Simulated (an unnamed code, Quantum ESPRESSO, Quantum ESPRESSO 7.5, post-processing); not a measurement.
# Charging Ba(100), 5 layers

Aim: potential against charge for Ba(100), 5 layers facing a metal electrode, and the capacitance that follows.

Main program and level: Quantum ESPRESSO 7.5; plane-wave DFT, PBE, GBRV ultrasoft pseudopotentials (geometry by the unnamed code with PAW datasets; geometry under PBE).

**What experiment says.**

“Anisotropic work function of elemental crystals” (2019, arxiv:1902.07811) quotes from earlier work for Ba (polycrystalline sample, no single face): work function, loosely compared (polycrystalline sample, no single face) 2.53 eV.

Report form: the programs' logs are mostly left out.

**1. The structure**

The cell holds 5 atoms: 5 Ba. Its edges and angles: a = 5.020 Å, b = 5.020 Å, c = 25.040 Å, α = 90.0°, β = 90.0°, γ = 90.0°. It derives from Ba. Vacuum lies along c.

Structure file:

```cif
data_structure
_symmetry_space_group_name_H-M 'P 1'
_symmetry_Int_Tables_number 1
_cell_length_a 5.0200
_cell_length_b 5.0200
_cell_length_c 25.0400
_cell_angle_alpha 90.000
_cell_angle_beta 90.000
_cell_angle_gamma 90.000
_cell_volume 631.02
loop_
_atom_site_label
_atom_site_type_symbol
_atom_site_fract_x
_atom_site_fract_y
_atom_site_fract_z
_atom_site_occupancy
Ba1 Ba 0.00000 0.00000 0.29952 1
Ba2 Ba 0.50000 0.50000 0.39976 1
Ba3 Ba 0.00000 0.00000 0.50000 1
Ba4 Ba 0.50000 0.50000 0.60024 1
Ba5 Ba 0.00000 0.00000 0.70048 1
```

**2. Relaxation with the unnamed code**

A relaxation in the unnamed code fixes the structure of this slab for the runs on it.

Input file input.yaml:

```yaml
crystal:
  lattice:
    - [5.02, 0.0, 0.0]
    - [0.0, 5.02, 0.0]
    - [0.0, 0.0, 25.04]
  atoms:
    - { symbol: Ba, position: [0.0, 0.0, 0.2995207668] }
    - { symbol: Ba, position: [0.5, 0.5, 0.3997603834] }
    - { symbol: Ba, position: [0.0, 0.0, 0.5] }
    - { symbol: Ba, position: [0.5, 0.5, 0.6002396166] }
    - { symbol: Ba, position: [0.0, 0.0, 0.7004792332] }
kpoints:
  mp_grid: { grid: [6, 6, 1] }
hamiltonian:
  xc: pbe
scf:
  occupations: { method: fermi_dirac, width: 0.1 }
  convergence: { dr2_threshold: 1.0e-08 }
efield:
  axis: 3
  dipole_correction: true
  ramp_position: 0.97
  ramp_width: 0.04
relax:
  f_tol: 0.01
  constraints: [{ sites: [0, 1, 2] }]
output:
  write_potential: true
  write_density: true
  volumetric_format: npy
```

Started as:

```sh
$ dft run input.yaml --threads 4 --pin off --max-ram 8192MiB --backend cpu --events-out ev --progress --plain --runs-dir out
```

It took 23 s on 4 threads of Arm Neoverse V1, shared host; peak memory 0.93 GiB; 90 s of CPU time.

Step by step:

| step | energy less that of the first step (eV) | largest force component (eV/Å) |
| --- | --- | --- |
| 1 | 0.0000 | 0.1028 |
| 2 | -0.0026 | 0.0656 |
| 3 | -0.0046 | 0.0027 |
| 4 | -0.0046 | 0.0010 |

Forces are held to the 8 operations that the run works with; a distortion that breaks them can't arise in this run.

The atoms that moved most (Å):

```csv
atom,dx,dy,dz,length
Ba4,0.000,0.000,-0.059,0.059
Ba5,0.000,0.000,0.047,0.047
```

Final coordinates:

```xyz
5
Lattice="5.0200 0.0000 0.0000 0.0000 5.0200 0.0000 0.0000 0.0000 25.0400" Properties=species:S:1:pos:R:3
Ba    0.0000    0.0000    7.5000
Ba    2.5100    2.5100   10.0100
Ba    0.0000    0.0000   12.5200
Ba    2.5100    2.5100   14.9715
Ba    0.0000    0.0000   17.5866
```

 Held were the atoms numbered 1, 2 and 3; the forces quoted are those on the free ones.

Numbers from this step:

- free energy: -29746.8074 eV
- energy at zero smearing: -29746.6640 eV
- smearing term TS: 0.2867 eV
- Fermi energy: 1.832 eV
- symmetry operations: 8
- work function of the upper face: 2.357 eV
- work function of the lower face: 2.366 eV
- dipole along the normal: 0.001233 e·Å

**3. Self-consistent run: charge -0.0756 e**

ESM with bc3 puts vacuum below and a metal electrode at the cell's upper end, z = c/2, which holds the counter charge and sets the zero of potential. tot_charge counts missing electrons, so a negative value adds electrons. The energies and forces that the log prints for charged cells are not used here.

Level of this step: plane-wave DFT, PBE, GBRV ultrasoft pseudopotentials (Quantum ESPRESSO 7.5).

Input file q0.in:

```
&control
  prefix = 'q0'
  outdir = './out'
  pseudo_dir = './pseudo'
  calculation = 'scf'
  tprnfor = .true.
/
&system
  ibrav = 0
  nat = 5
  ntyp = 1
  ecutwfc = 40
  ecutrho = 200
  occupations = 'smearing'
  smearing = 'mv'
  degauss = 0.02
  assume_isolated = 'esm'
  esm_bc = 'bc3'
  tot_charge = -0.0756
/
&electrons
  conv_thr = 1e-08
  mixing_beta = 0.4
  electron_maxstep = 120
  mixing_mode = 'local-TF'
/
ATOMIC_SPECIES
  Ba  137.3270  ba_pbe_v1.uspp.F.UPF
CELL_PARAMETERS angstrom
  5.02000000000000 0.00000000000000 0.00000000000000
  0.00000000000000 5.02000000000000 0.00000000000000
  0.00000000000000 0.00000000000000 25.04000000000000
ATOMIC_POSITIONS crystal
  Ba  0.000000000000 0.000000000000 -0.141506077366
  Ba  0.500000000000 0.500000000000 -0.041266460766
  Ba  0.000000000000 0.000000000000 0.058973155834
  Ba  0.500000000000 0.500000000000 0.156875453567
  Ba  0.000000000000 0.000000000000 0.261314384075
K_POINTS automatic
  6 6 1 0 0 0
```

Started as:

```sh
$ OMP_NUM_THREADS=1 mpirun -n 4 pw.x -nk 2 -in q0.in > q0.out
```

This step gave:

```
Fermi energy                                                   : -0.7673 eV
slope of the potential below                                   : -0.007175 eV/Å
vacuum line at the lower end of the cell, over the Fermi level : 2.400 eV
slope of the potential above                                   : -0.5308 eV/Å
vacuum line at the upper end of the cell, over the Fermi level : 0.7701 eV
```

The potential energy, planar mean oscillates, so the rows of the table below give means over windows of 2.5 Å about each position, cut where the curve ends. Its maxima inside the range that stand out by 2 % of the span (Å: eV): -2.2: -0.667, 0.2: -0.539, 2.7: -0.793, 5.2: -0.317, 9.3: 2.11. Its minima: -3.5: -3.73, -1.0: -3.25, 1.5: -3.39, 3.9: -3.25, 6.5: -3.78.

Electrostatic potential energy of an electron; zero at the Fermi level. Table of potential energy, planar mean by z; means over each step:

```
 z (Å)  potential energy, planar mean (eV)
-11.27                                2.40
 -8.77                                2.38
 -6.27                                2.05
 -3.77                               -2.09
 -1.27                               -2.08
  1.23                               -2.16
  3.73                               -2.10
  6.23                               -2.26
  8.73                                1.56
 11.23                                1.45
```

The run needed 85 iterations to bring the estimated error under 1e-08 Ry.

Inside the slab this potential holds the local part of the pseudopotentials, which can be repulsive at the nuclei; only its value in the vacuum has a meaning of its own.

Gauss's law asks for a slope of 180.95 q/A = -0.543 eV/Å in the gap; the run gives -0.531.

**4. Ground state: charge -0.0378 e**

The charge is stepped; where the run before has converged, its density is the start.

q1.in is the input of step 3 with these lines changed:

```diff
@@ -1,3 +1,3 @@
 &control
-  prefix = 'q0'
+  prefix = 'q1'
   outdir = './out'
@@ -18,3 +18,3 @@
   esm_bc = 'bc3'
-  tot_charge = -0.0756
+  tot_charge = -0.0378
 /
@@ -25,2 +25,3 @@
   mixing_mode = 'local-TF'
+  startingpot = 'file'
 /
```

Started as:

```sh
$ cp -r out/q0.save out/q1.save
$ OMP_NUM_THREADS=1 mpirun -n 4 pw.x -nk 2 -in q1.in > q1.out
```

Read from the output:

```
Fermi energy                                                   : -1.499 eV
slope of the potential below                                   : -0.003707 eV/Å
vacuum line at the lower end of the cell, over the Fermi level : 2.378 eV
slope of the potential above                                   : -0.2659 eV/Å
vacuum line at the upper end of the cell, over the Fermi level : 1.500 eV
```

The electrode's potential over the Fermi level goes from 0.770 to 1.500 eV, the far face's from 2.400 to 2.378 eV.

**5. SCF with pw.x**

q2.in is the input of step 4 with these lines changed:

```diff
@@ -1,3 +1,3 @@
 &control
-  prefix = 'q1'
+  prefix = 'q2'
   outdir = './out'
@@ -18,3 +18,3 @@
   esm_bc = 'bc3'
-  tot_charge = -0.0378
+  tot_charge = 0.0
 /
```

Started as:

```sh
$ cp -r out/q1.save out/q2.save
$ OMP_NUM_THREADS=1 mpirun -n 4 pw.x -nk 2 -in q2.in > q2.out
```

Read from the output:

- Fermi energy: -2.352 eV
- vacuum line at the lower end of the cell, over the Fermi level: 2.373 eV
- slope of the potential above: 0.002810 eV/Å
- vacuum line at the upper end of the cell, over the Fermi level: 2.353 eV

The run needed 52 iterations to bring the estimated error under 1e-08 Ry.

The electrode's potential over the Fermi level goes from 1.500 to 2.353 eV, the far face's from 2.378 to 2.373 eV.

**6. Ground state: charge 0.0378 e**

q3.in is the input of step 5 with these lines changed:

```diff
@@ -1,3 +1,3 @@
 &control
-  prefix = 'q2'
+  prefix = 'q3'
   outdir = './out'
@@ -18,3 +18,3 @@
   esm_bc = 'bc3'
-  tot_charge = 0.0
+  tot_charge = 0.0378
 /
```

Started as:

```sh
$ cp -r out/q2.save out/q3.save
$ OMP_NUM_THREADS=1 mpirun -n 4 pw.x -nk 2 -in q3.in > q3.out
```

Numbers from this step:

| Quantity | Value |
| --- | --- |
| Fermi energy | -3.295 eV |
| vacuum line at the lower end of the cell, over the Fermi level | 2.366 eV |
| slope of the potential above | 0.2731 eV/Å |
| vacuum line at the upper end of the cell, over the Fermi level | 3.296 eV |

The electrode's potential over the Fermi level goes from 2.353 to 3.296 eV, the far face's from 2.373 to 2.366 eV.

**7. Self-consistent run: charge 0.0756 e**

q4.in is the input of step 6 with these lines changed:

```diff
@@ -1,3 +1,3 @@
 &control
-  prefix = 'q3'
+  prefix = 'q4'
   outdir = './out'
@@ -18,3 +18,3 @@
   esm_bc = 'bc3'
-  tot_charge = 0.0378
+  tot_charge = 0.0756
 /
```

Started as:

```sh
$ cp -r out/q3.save out/q4.save
$ OMP_NUM_THREADS=1 mpirun -n 4 pw.x -nk 2 -in q4.in > q4.out
```

This step gave:

| Quantity | Value |
| --- | --- |
| Fermi energy | -4.312 eV |
| vacuum line at the lower end of the cell, over the Fermi level | 2.368 eV |
| slope of the potential above | 0.5443 eV/Å |
| vacuum line at the upper end of the cell, over the Fermi level | 4.313 eV |

The electrode's potential over the Fermi level goes from 3.296 to 4.313 eV, the far face's from 2.366 to 2.368 eV.

**8. Ground state: charge 0.1512 e**

q5.in is the input of step 7 with these lines changed:

```diff
@@ -1,3 +1,3 @@
 &control
-  prefix = 'q4'
+  prefix = 'q5'
   outdir = './out'
@@ -18,3 +18,3 @@
   esm_bc = 'bc3'
-  tot_charge = 0.0756
+  tot_charge = 0.1512
 /
```

Started as:

```sh
$ cp -r out/q4.save out/q5.save
$ OMP_NUM_THREADS=1 mpirun -n 4 pw.x -nk 2 -in q5.in > q5.out
```

This step gave:

```
Fermi energy                                                   : -6.524 eV
vacuum line at the lower end of the cell, over the Fermi level : 2.362 eV
slope of the potential above                                   : 1.087 eV/Å
vacuum line at the upper end of the cell, over the Fermi level : 6.526 eV
```

The electrode's potential over the Fermi level goes from 4.313 to 6.526 eV, the far face's from 2.368 to 2.362 eV.

Gauss's law asks for a slope of 180.95 q/A = 1.086 eV/Å in the gap; the run gives 1.087.

Each curve counts from the Fermi level of its own run.

The potential energy (potential at -0.0756 e) oscillates, so the rows of the table below give means over windows of 2.5 Å about each position, cut where the curve ends. Its maxima inside the range that stand out by 2 % of the span (Å: eV): -2.2: -0.667, 0.2: -0.539, 2.7: -0.793, 5.2: -0.317, 9.3: 2.11. Its minima: -3.5: -3.73, -1.0: -3.25, 1.5: -3.39, 3.9: -3.25, 6.5: -3.78.

The runs together. Table of potential energy by z; means over each step:

```
 z (Å)  potential at -0.0756 e (eV)  potential at -0.0378 e (eV)  potential at 0 e (eV)  potential at 0.0378 e (eV)  potential at 0.0756 e (eV)  potential at 0.1512 e (eV)
-11.27                         2.40                         2.38                   2.37                        2.37                        2.37                        2.36
 -8.77                         2.38                         2.37                   2.37                        2.36                        2.36                        2.36
 -6.27                         2.05                         2.04                   2.04                        2.04                        2.04                        2.04
 -3.77                        -2.09                        -2.10                  -2.09                       -2.10                       -2.09                       -2.10
 -1.27                        -2.08                        -2.08                  -2.08                       -2.09                       -2.08                       -2.09
  1.23                        -2.16                        -2.16                  -2.16                       -2.16                       -2.16                       -2.17
  3.73                        -2.10                        -2.10                  -2.10                       -2.10                       -2.10                       -2.11
  6.23                        -2.26                        -2.25                  -2.24                       -2.23                       -2.22                       -2.22
  8.73                         1.56                         1.54                   1.57                        1.63                        1.74                        2.05
 11.23                         1.45                         1.84                   2.34                        2.93                        3.59                        5.08
```

**9. Potential against charge, and the capacitance**

This step gave:

```
mean capacitance (straight-line fit) : 2.479 μF/cm²
effective gap ε₀/C                   : 3.571 Å
```

Electrode's potential less the Fermi level against charge of the slab:

| charge of the slab (1e13 e/cm²) | electrode's potential less the Fermi level (eV) |
| --- | --- |
| -3.00 | 0.770 |
| -1.50 | 1.50 |
| 0.00 | 2.35 |
| 1.50 | 3.30 |
| 3.00 | 4.31 |
| 6.00 | 6.53 |

Table of differential capacitance by charge of the slab:

| charge of the slab (1e13 e/cm²) | differential capacitance (μF/cm²) |
| --- | --- |
| -2.25 | 3.29 |
| -0.75 | 2.82 |
| 0.75 | 2.55 |
| 2.25 | 2.36 |
| 4.50 | 2.17 |

**10. Self-consistent run: constant Fermi level -3.5 eV**

GC-SCF turns the question round: the Fermi level is set (gcscf_mu, against the electrode) and the charge is found.

mu0.in is the input of step 8 with these lines changed:

```diff
@@ -1,3 +1,3 @@
 &control
-  prefix = 'q5'
+  prefix = 'mu0'
   outdir = './out'
@@ -18,10 +18,14 @@
   esm_bc = 'bc3'
-  tot_charge = 0.1512
+  lgcscf = .true.
+  gcscf_mu = -3.5
+  gcscf_conv_thr = 0.001
 /
 &electrons
-  conv_thr = 1e-08
-  mixing_beta = 0.4
-  electron_maxstep = 120
-  mixing_mode = 'local-TF'
-  startingpot = 'file'
+  conv_thr = 1e-09
+  mixing_beta = 0.2
+  electron_maxstep = 160
+  mixing_mode = 'TF'
+  diagonalization = 'rmm-davidson'
+  diago_rmm_conv = .false.
+  diago_full_acc = .true.
 /
```

Started as:

```sh
$ OMP_NUM_THREADS=1 mpirun -n 4 pw.x -nk 2 -in mu0.in > mu0.out
```

Read from the output:

```
Fermi energy                                                   : -3.500 eV
charge found by GC-SCF                                         : 0.04562 e
vacuum line at the lower end of the cell, over the Fermi level : 2.371 eV
slope of the potential above                                   : 0.3292 eV/Å
vacuum line at the upper end of the cell, over the Fermi level : 3.501 eV
```

The potential energy, planar mean oscillates, so the rows of the table below give means over windows of 2.44 Å about each position, cut where the curve ends. Its maxima inside the range that stand out by 2 % of the span (Å: eV): -2.2: -0.665, 0.2: -0.541, 2.7: -0.792, 5.2: -0.279. Its minima: -3.5: -3.73, -1.0: -3.25, 1.5: -3.39, 3.9: -3.26, 6.5: -3.73.

Electrostatic potential energy of an electron; zero at the Fermi level. Potential energy, planar mean against z; means over each step:

z (Å), potential energy, planar mean (eV) and a bar from the least value:
```
   -11.30       2.37 ###########################
    -8.86       2.37 ###########################
    -6.42       2.12 ##########################
    -3.98      -1.91 ##
    -1.54      -2.11 
     0.90      -2.13 
     3.34      -2.18 
     5.78      -2.10 
     8.22       0.73 #################
    10.66       2.87 ##############################
```

Gauss's law asks for a slope of 180.95 q/A = 0.328 eV/Å in the gap; the run gives 0.329.

[end of part 1 of 2]

[Logs are printed without paths, hosts, clocks, repeated set-up lines and the standing remarks that a program may print on its own settings, such as how far it seeks lower states.]

[Hosts, paths, dates, database ids (printed as entryN), source tags and the programs' standing remarks are cut or masked in the printed files.]

[Maps of the electrostatic potential energy from the unnamed code leave out the sawtooth potential of an applied field or a dipole correction, so their vacuum need not be flat; planar profiles and work functions include it.]
